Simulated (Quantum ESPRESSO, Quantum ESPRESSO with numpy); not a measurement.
# Strain and the band edges of WO3, part 2 of 2

Aim: how do the band edges of WO3 move and split under small strains? The cell was relaxed beforehand at this level; its volume lies 0.8 % under that of the starting entry.

Quantum ESPRESSO 7.5; DFT PBEsol, scalar-relativistic, plane waves, PseudoDojo stringent norm-conserving pseudopotentials.

So far. Step 6 (Ground state of the strained cell: uniform, -1 %): The run ends at a pressure of 7.98 GPa. Step 8 (Ground state of the strained cell: along z, +1 %): The run ends at a pressure of -2.36 GPa.

### 10. Ground state of the strained cell: along z, -1 %

The opposite sign, so that central differences cancel the even orders.

The cell differs from the one that the last finished run ended in (c 3.834 → 3.758 Å).

Contents of scf.in:

```
&CONTROL
  calculation = 'scf'
  prefix      = 'x'
  outdir      = './tmp'
  pseudo_dir  = './pseudo'
  tprnfor     = .true.
  tstress     = .true.
/
&SYSTEM
  ibrav       = 0
  nat         = 4
  ntyp        = 2
  ecutwfc     = 92.0
  occupations = 'fixed'
  nbnd        = 18
/
&ELECTRONS
  conv_thr         = 1.0d-10
  mixing_beta      = 0.7
  electron_maxstep = 100
/
ATOMIC_SPECIES
 W     183.8400  W.upf
 O      15.9990  O.upf
CELL_PARAMETERS angstrom
     3.796187789    0.000000000    0.000000000
     0.000000000    3.796187789    0.000000000
     0.000000000    0.000000000    3.758225911
ATOMIC_POSITIONS crystal
 W      0.000000000   0.000000000   0.000000000
 O      0.000000000   0.000000000   0.500000000
 O      0.000000000   0.500000000   0.000000000
 O      0.500000000   0.000000000   0.000000000
K_POINTS automatic
 6 6 6 0 0 0
```

Launch:

```bash
$ OMP_NUM_THREADS=1 mpirun -n 4 pw.x -nk 4 -in scf.in > scf.out
```

What it wrote:

```text
[banner, memory and clock lines left out]
Program PWSCF v.7.5

     Message from routine setup:
     using ibrav=0 with symmetry is DISCOURAGED, use correct ibrav instead

     G-vector sticks info

     bravais-lattice index     =            0
     lattice parameter (alat)  =       7.1738  a.u.
     unit-cell volume          =     365.4895 (a.u.)^3
     number of atoms/cell      =            4
     number of atomic types    =            2
     number of electrons       =        32.00
[...]
atom    4 type  2   force =     0.00000000    0.00000000    0.00000000

     Total force =     0.000000     Total SCF correction =     0.000000

     Computing stress (Cartesian axis) and pressure

          total   stress  (Ry/bohr**3)                   (kbar)     P=       25.99
   0.00003185   0.00000000   0.00000000            4.68        0.00        0.00
   0.00000000   0.00003185   0.00000000            0.00        4.68        0.00
   0.00000000   0.00000000   0.00046624            0.00        0.00       68.59

     XML data file, charge density, pseudopotentials, collected wavefunctions
[key lines of the parts left out:]
!    total energy              =    -250.82433781 Ry
convergence has been achieved in  15 iterations
```

It took 23 s on 4 MPI ranks of Arm Neoverse V2, shared host; peak memory 0.23 GiB; 90 s of CPU time.

The run ends at a pressure of 2.60 GPa.

### 11. Strained cell: along z, -1 %

Contents of bands.in:

```
&CONTROL
  verbosity = 'high'
  calculation = 'bands'
  prefix      = 'x'
  outdir      = './tmp'
  pseudo_dir  = './pseudo'
/
&SYSTEM
  nbnd = 25
  ibrav       = 0
  nat         = 4
  ntyp        = 2
  ecutwfc     = 92.0
  occupations = 'fixed'
/
&ELECTRONS
  diago_full_acc = .true.
  diago_thr_init = 1.0d-9
  conv_thr         = 1.0d-10
  mixing_beta      = 0.7
  electron_maxstep = 100
/
ATOMIC_SPECIES
 W     183.8400  W.upf
 O      15.9990  O.upf
CELL_PARAMETERS angstrom
     3.796187789    0.000000000    0.000000000
     0.000000000    3.796187789    0.000000000
     0.000000000    0.000000000    3.758225911
ATOMIC_POSITIONS crystal
 W      0.000000000   0.000000000   0.000000000
 O      0.000000000   0.000000000   0.500000000
 O      0.000000000   0.500000000   0.000000000
 O      0.500000000   0.000000000   0.000000000
K_POINTS crystal
 2
   0.000000000  0.000000000  0.000000000 1
   0.500000000  0.500000000  0.500000000 1
```

Launch:

```bash
$ OMP_NUM_THREADS=1 mpirun -n 4 pw.x -nk 4 -in bands.in > bands.out
```

What it wrote:

```text
[banner, memory and clock lines left out]
Program PWSCF v.7.5

     Atomic positions and unit cell read from directory:
     ./tmp/x.save/

     Message from routine setup:
     using ibrav=0 with symmetry is DISCOURAGED, use correct ibrav instead

     Message from routine divide_et_impera:
     suboptimal parallelization: some nodes have no k-points

     G-vector sticks info

     bravais-lattice index     =            0
     lattice parameter (alat)  =       7.1738  a.u.
     unit-cell volume          =     365.4895 (a.u.)^3
     number of atoms/cell      =            4
[...]
End of band structure calculation

          k = 0.0000 0.0000 0.0000 (  5441 PWs)   bands (ev):

   -68.5431 -32.7900 -32.7538 -32.7538 -12.2568 -11.4799 -11.3556   3.0212
     3.0212   3.0831   4.9275   4.9275   5.0127   5.1228   5.1230   5.1230
     6.7711   6.7711   6.7824  11.9087  12.0791  12.9846  20.4817  20.5125
    20.7860

          k = 0.5000 0.5000 0.5051 (  5504 PWs)   bands (ev):

   -68.5413 -32.8712 -32.8235 -32.8235 -10.0789  -9.9986  -9.9986  -1.1948
    -1.0084  -0.4953   0.5956   0.5956   0.7321   6.1584   6.1584   6.1960
    11.7761  11.8645  11.8645  15.2635  18.9031  19.2041  19.9855  20.0728
    20.0728

     XML data file, pseudopotentials, collected wavefunctions
```

Elapsed: 1.8 s, on 4 MPI ranks; peak memory 0.23 GiB; 6.7 s of CPU time.

From the highest filled level of the list; bands 1 to 16 are filled. Levels at the listed points:

| k1 | k2 | k3 | band 14 (eV) | band 15 (eV) | band 16 (eV) | band 17 (eV) | band 18 (eV) | band 19 (eV) |
| --- | --- | --- | --- | --- | --- | --- | --- | --- |
| 0 | 0 | 0 | -1.073 | -1.073 | -1.073 | 0.5751 | 0.5751 | 0.5864 |
| 0.5 | 0.5 | 0.5 | -0.0376 | -0.0376 | 0 | 5.58 | 5.668 | 5.668 |

### 12. Ground state of the strained cell: shear along [111], +1 %

A shear along [111] gives the trigonal potential and C44.

The cell differs from the one that the last finished run ended in (c 3.758 → 3.797 Å, α 90.0 → 88.8°, β 90.0 → 88.8°, γ 90.0 → 88.8°).

scf.in, as its differences from that of step 10:

```diff
@@ -25,5 +25,5 @@
 CELL_PARAMETERS angstrom
-     3.796187789    0.000000000    0.000000000
-     0.000000000    3.796187789    0.000000000
-     0.000000000    0.000000000    3.758225911
+     3.796187789    0.037961878    0.037961878
+     0.037961878    3.796187789    0.037961878
+     0.037961878    0.037961878    3.796187789
 ATOMIC_POSITIONS crystal
```

Launch:

```bash
$ OMP_NUM_THREADS=1 mpirun -n 4 pw.x -nk 4 -in scf.in > scf.out
```

What it wrote:

```text
[banner, memory and clock lines left out]
Program PWSCF v.7.5

     Message from routine setup:
     using ibrav=0 with symmetry is DISCOURAGED, use correct ibrav instead

     G-vector sticks info

     bravais-lattice index     =            0
     lattice parameter (alat)  =       7.1745  a.u.
     unit-cell volume          =     369.0713 (a.u.)^3
     number of atoms/cell      =            4
     number of atomic types    =            2
     number of electrons       =        32.00
[...]
atom    4 type  2   force =     0.00000000    0.00000000   -0.00000000

     Total force =     0.000000     Total SCF correction =     0.000000

     Computing stress (Cartesian axis) and pressure

          total   stress  (Ry/bohr**3)                   (kbar)     P=       -0.15
  -0.00000104  -0.00009753  -0.00009753           -0.15      -14.35      -14.35
  -0.00009753  -0.00000104  -0.00009753          -14.35       -0.15      -14.35
  -0.00009753  -0.00009753  -0.00000104          -14.35      -14.35       -0.15

     XML data file, charge density, pseudopotentials, collected wavefunctions
[key lines of the parts left out:]
!    total energy              =    -250.82412120 Ry
convergence has been achieved in  13 iterations
```

Run time: 16 s. Hardware: 4 MPI ranks; peak memory 0.23 GiB; 63 s of CPU time.

The run ends at a pressure of -0.01 GPa.

### 13. Strained cell: shear along [111], +1 %

bands.in, as its differences from that of step 11:

```diff
@@ -26,5 +26,5 @@
 CELL_PARAMETERS angstrom
-     3.796187789    0.000000000    0.000000000
-     0.000000000    3.796187789    0.000000000
-     0.000000000    0.000000000    3.758225911
+     3.796187789    0.037961878    0.037961878
+     0.037961878    3.796187789    0.037961878
+     0.037961878    0.037961878    3.796187789
 ATOMIC_POSITIONS crystal
```

Launch:

```bash
$ OMP_NUM_THREADS=1 mpirun -n 4 pw.x -nk 4 -in bands.in > bands.out
```

What it wrote:

```text
[banner, memory and clock lines left out]
Program PWSCF v.7.5

     Atomic positions and unit cell read from directory:
     ./tmp/x.save/

     Message from routine setup:
     using ibrav=0 with symmetry is DISCOURAGED, use correct ibrav instead

     Message from routine divide_et_impera:
     suboptimal parallelization: some nodes have no k-points

     G-vector sticks info

     bravais-lattice index     =            0
     lattice parameter (alat)  =       7.1745  a.u.
     unit-cell volume          =     369.0713 (a.u.)^3
     number of atoms/cell      =            4
[...]
End of band structure calculation

          k = 0.0000 0.0000 0.0000 (  5491 PWs)   bands (ev):

   -68.7132 -32.9198 -32.9198 -32.9179 -12.3260 -11.5035 -11.5035   2.8631
     2.9453   2.9453   4.7755   4.7755   4.9180   4.9623   5.0579   5.0579
     6.6316   6.6316   6.6330  11.7478  11.7478  12.8337  20.3499  20.3499
    20.4555

          k = 0.4902 0.4902 0.4902 (  5544 PWs)   bands (ev):

   -68.7115 -32.9913 -32.9882 -32.9882 -10.2035 -10.1279 -10.1279  -1.1608
    -1.1608  -0.6198   0.5272   0.6120   0.6120   6.0456   6.0498   6.0498
    11.5931  11.5931  11.6561  15.1527  18.7363  18.7363  19.7621  19.7621
    19.9993

     XML data file, pseudopotentials, collected wavefunctions
```

Run time: 1.8 s. Hardware: 4 MPI ranks; peak memory 0.23 GiB; 6.7 s of CPU time.

From the highest filled level of the list; bands 1 to 16 are filled. Levels at the listed points:

| k1 | k2 | k3 | band 14 (eV) | band 15 (eV) | band 16 (eV) | band 17 (eV) | band 18 (eV) | band 19 (eV) |
| --- | --- | --- | --- | --- | --- | --- | --- | --- |
| 0 | 0 | 0 | -1.087 | -0.9919 | -0.9919 | 0.5818 | 0.5818 | 0.5832 |
| 0.5 | 0.5 | 0.5 | -0.0042 | 0 | 0 | 5.543 | 5.543 | 5.606 |

### 14. Ground state of the strained cell: shear along [111], -1 %

The opposite sign, so that central differences cancel the even orders.

The cell differs from the one that the last finished run ended in (α 88.8 → 91.1°, β 88.8 → 91.1°, γ 88.8 → 91.1°).

scf.in, as its differences from that of step 12:

```diff
@@ -25,5 +25,5 @@
 CELL_PARAMETERS angstrom
-     3.796187789    0.037961878    0.037961878
-     0.037961878    3.796187789    0.037961878
-     0.037961878    0.037961878    3.796187789
+     3.796187789   -0.037961878   -0.037961878
+    -0.037961878    3.796187789   -0.037961878
+    -0.037961878   -0.037961878    3.796187789
 ATOMIC_POSITIONS crystal
```

Launch:

```bash
$ OMP_NUM_THREADS=1 mpirun -n 4 pw.x -nk 4 -in scf.in > scf.out
```

What it wrote:

```text
[banner, memory and clock lines left out]
Program PWSCF v.7.5

     Message from routine setup:
     using ibrav=0 with symmetry is DISCOURAGED, use correct ibrav instead

     G-vector sticks info

     bravais-lattice index     =            0
     lattice parameter (alat)  =       7.1745  a.u.
     unit-cell volume          =     369.0698 (a.u.)^3
     number of atoms/cell      =            4
     number of atomic types    =            2
     number of electrons       =        32.00
[...]
atom    4 type  2   force =    -0.00000000    0.00000000   -0.00000000

     Total force =     0.000000     Total SCF correction =     0.000000

     Computing stress (Cartesian axis) and pressure

          total   stress  (Ry/bohr**3)                   (kbar)     P=       -0.17
  -0.00000113   0.00009360   0.00009360           -0.17       13.77       13.77
   0.00009360  -0.00000113   0.00009360           13.77       -0.17       13.77
   0.00009360   0.00009360  -0.00000113           13.77       13.77       -0.17

     XML data file, charge density, pseudopotentials, collected wavefunctions
[key lines of the parts left out:]
!    total energy              =    -250.82413602 Ry
convergence has been achieved in  14 iterations
```

It took 17 s on 4 MPI ranks; peak memory 0.23 GiB; 68 s of CPU time.

The run ends at a pressure of -0.02 GPa.

### 15. Strained cell: shear along [111], -1 %

bands.in, as its differences from that of step 13:

```diff
@@ -26,5 +26,5 @@
 CELL_PARAMETERS angstrom
-     3.796187789    0.037961878    0.037961878
-     0.037961878    3.796187789    0.037961878
-     0.037961878    0.037961878    3.796187789
+     3.796187789   -0.037961878   -0.037961878
+    -0.037961878    3.796187789   -0.037961878
+    -0.037961878   -0.037961878    3.796187789
 ATOMIC_POSITIONS crystal
```

Launch:

```bash
$ OMP_NUM_THREADS=1 mpirun -n 4 pw.x -nk 4 -in bands.in > bands.out
```

What it wrote:

```text
[banner, memory and clock lines left out]
Program PWSCF v.7.5

     Atomic positions and unit cell read from directory:
     ./tmp/x.save/

     Message from routine setup:
     using ibrav=0 with symmetry is DISCOURAGED, use correct ibrav instead

     Message from routine divide_et_impera:
     suboptimal parallelization: some nodes have no k-points

     G-vector sticks info

     bravais-lattice index     =            0
     lattice parameter (alat)  =       7.1745  a.u.
     unit-cell volume          =     369.0698 (a.u.)^3
     number of atoms/cell      =            4
[...]
End of band structure calculation

          k = 0.0000 0.0000 0.0000 (  5509 PWs)   bands (ev):

   -68.7130 -32.9206 -32.9183 -32.9183 -12.3259 -11.5035 -11.5035   2.8906
     2.8906   2.9729   4.7438   4.8491   4.8491   5.0194   5.0194   5.0656
     6.6286   6.6339   6.6339  11.7479  11.7479  12.8336  20.3498  20.3498
    20.4556

          k = 0.5103 0.5103 0.5103 (  5508 PWs)   bands (ev):

   -68.7113 -32.9900 -32.9900 -32.9873 -10.1781 -10.1781 -10.1031  -1.1608
    -1.1608  -0.6192   0.5514   0.5514   0.6481   6.0468   6.0468   6.0512
    11.5706  11.6359  11.6359  15.1523  18.7364  18.7364  19.6908  19.9167
    19.9167

     XML data file, pseudopotentials, collected wavefunctions
```

The job ended after 1.8 s (4 MPI ranks; peak memory 0.23 GiB; 6.7 s of CPU time).

From the highest filled level of the list; bands 1 to 16 are filled. Levels at the listed points:

| k1 | k2 | k3 | band 14 (eV) | band 15 (eV) | band 16 (eV) | band 17 (eV) | band 18 (eV) | band 19 (eV) |
| --- | --- | --- | --- | --- | --- | --- | --- | --- |
| 0 | 0 | 0 | -1.032 | -1.032 | -0.9856 | 0.5774 | 0.5827 | 0.5827 |
| 0.5 | 0.5 | 0.5 | -0.0044 | -0.0044 | 0 | 5.519 | 5.585 | 5.585 |

### 16. Deformation potentials

Levels of different cells share no zero. Differences between bands need none; single edges are taken against the potential at the nuclei and a deep semicore band.

This step: DFT PBEsol, scalar-relativistic, plane waves, PseudoDojo stringent norm-conserving pseudopotentials (Quantum ESPRESSO with numpy post-processing).

This step gave:

* bulk modulus: 248.3 GPa
* conduction volume potential: 2.77 eV, from the deepest semicore band
* valence volume potential: 4.079 eV, from the deepest semicore band
* C11: 652.1 GPa
* C12: 45.8 GPa
* C44: 70.3 GPa
* effective acoustic potentials: 2.77 eV, electrons, as the scattering model takes them: the volume part, with a shear part where a uniaxial potential or b and d were obtained; below cubic symmetry the r.m.s. over the strain directions that were run, each counted once
* volume deformation potential of the gap: -1.309 eV, dE_gap/dlnV
* pressure coefficient of the gap: 5.3 meV/GPa

Central differences at +-0.01; hydro per unit volume strain; trig: xy = yz = xz; mean over a degenerate set; potential at the nuclei: smooth potential under a Gaussian of 0.2 Å, mean over atoms; neither reference gives absolute potentials. Deformation, by row:

| strain | band | point | kx (Å⁻¹) | ky (Å⁻¹) | kz (Å⁻¹) | dE/d(strain), from the electrostatic potential at the nuclei (eV) | the same from the deepest semicore band (eV) | lowest branch less the mean (eV) | highest branch less the mean (eV) |
| --- | --- | --- | --- | --- | --- | --- | --- | --- | --- |
| hydro | conduction | Γ | 0 | 0 | 0 | 0.383 | 2.77 | 0 | 0 |
| hydro | valence | R | -0.828 | -0.828 | -0.828 | 1.691 | 4.079 | 0 | 0 |
| zz | conduction | Γ | 0 | 0 | 0 | 0.382 | 2.772 | -0.748 | 0.374 |
| zz | valence | R | -0.828 | -0.828 | -0.828 | 1.692 | 4.082 | -2.513 | 1.256 |
| trig | conduction | Γ | 0 | 0 | 0 | -0.006 | -0.002 | -0.113 | 0.226 |
| trig | valence | R | -0.828 | -0.828 | -0.828 | 0.005 | 0.009 | -0.286 | 0.143 |

One per cent more volume, by uniform scaling, moves the gap of 0.60 eV by -13 meV.

### 17. Results

```json
{"bulk modulus": "248.3 GPa", "conduction volume potential": "2.77 eV, from the deepest semicore band", "valence volume potential": "4.079 eV, from the deepest semicore band", "C11": "652.1 GPa", "C12": "45.8 GPa", "C44": "70.3 GPa", "effective acoustic potentials": "2.77 eV, electrons, as the scattering model takes them: the volume part, with a shear part where a uniaxial potential or b and d were obtained; below cubic symmetry the r.m.s. over the strain directions that were run, each counted once", "volume deformation potential of the gap": "-1.309 eV, dE_gap/dlnV", "pressure coefficient of the gap": "5.3 meV/GPa"}
```

What this shows: The gap changes by -1.31 eV per unit of uniform volume strain, and by 5 meV per GPa of hydrostatic pressure. Uniform shrinking of the cell opens the gap. Differences between bands need no reference. Shifts of a single edge depend on the reference, and neither one used here is absolute. Spin–orbit coupling is left out, which can shift and split bands of the heavier elements. A zone-centre mode is imaginary: this structure is unstable and would distort.

[Launcher and loader lines and one remark on files are left out of these logs.]

[Logs are printed without paths, hosts, clocks, repeated set-up lines and the standing remarks that a program may print on its own settings, such as how far it seeks lower states.]

[Hosts, paths, dates, database ids (printed as entryN), source tags and the programs' standing remarks are cut or masked in the printed files.]
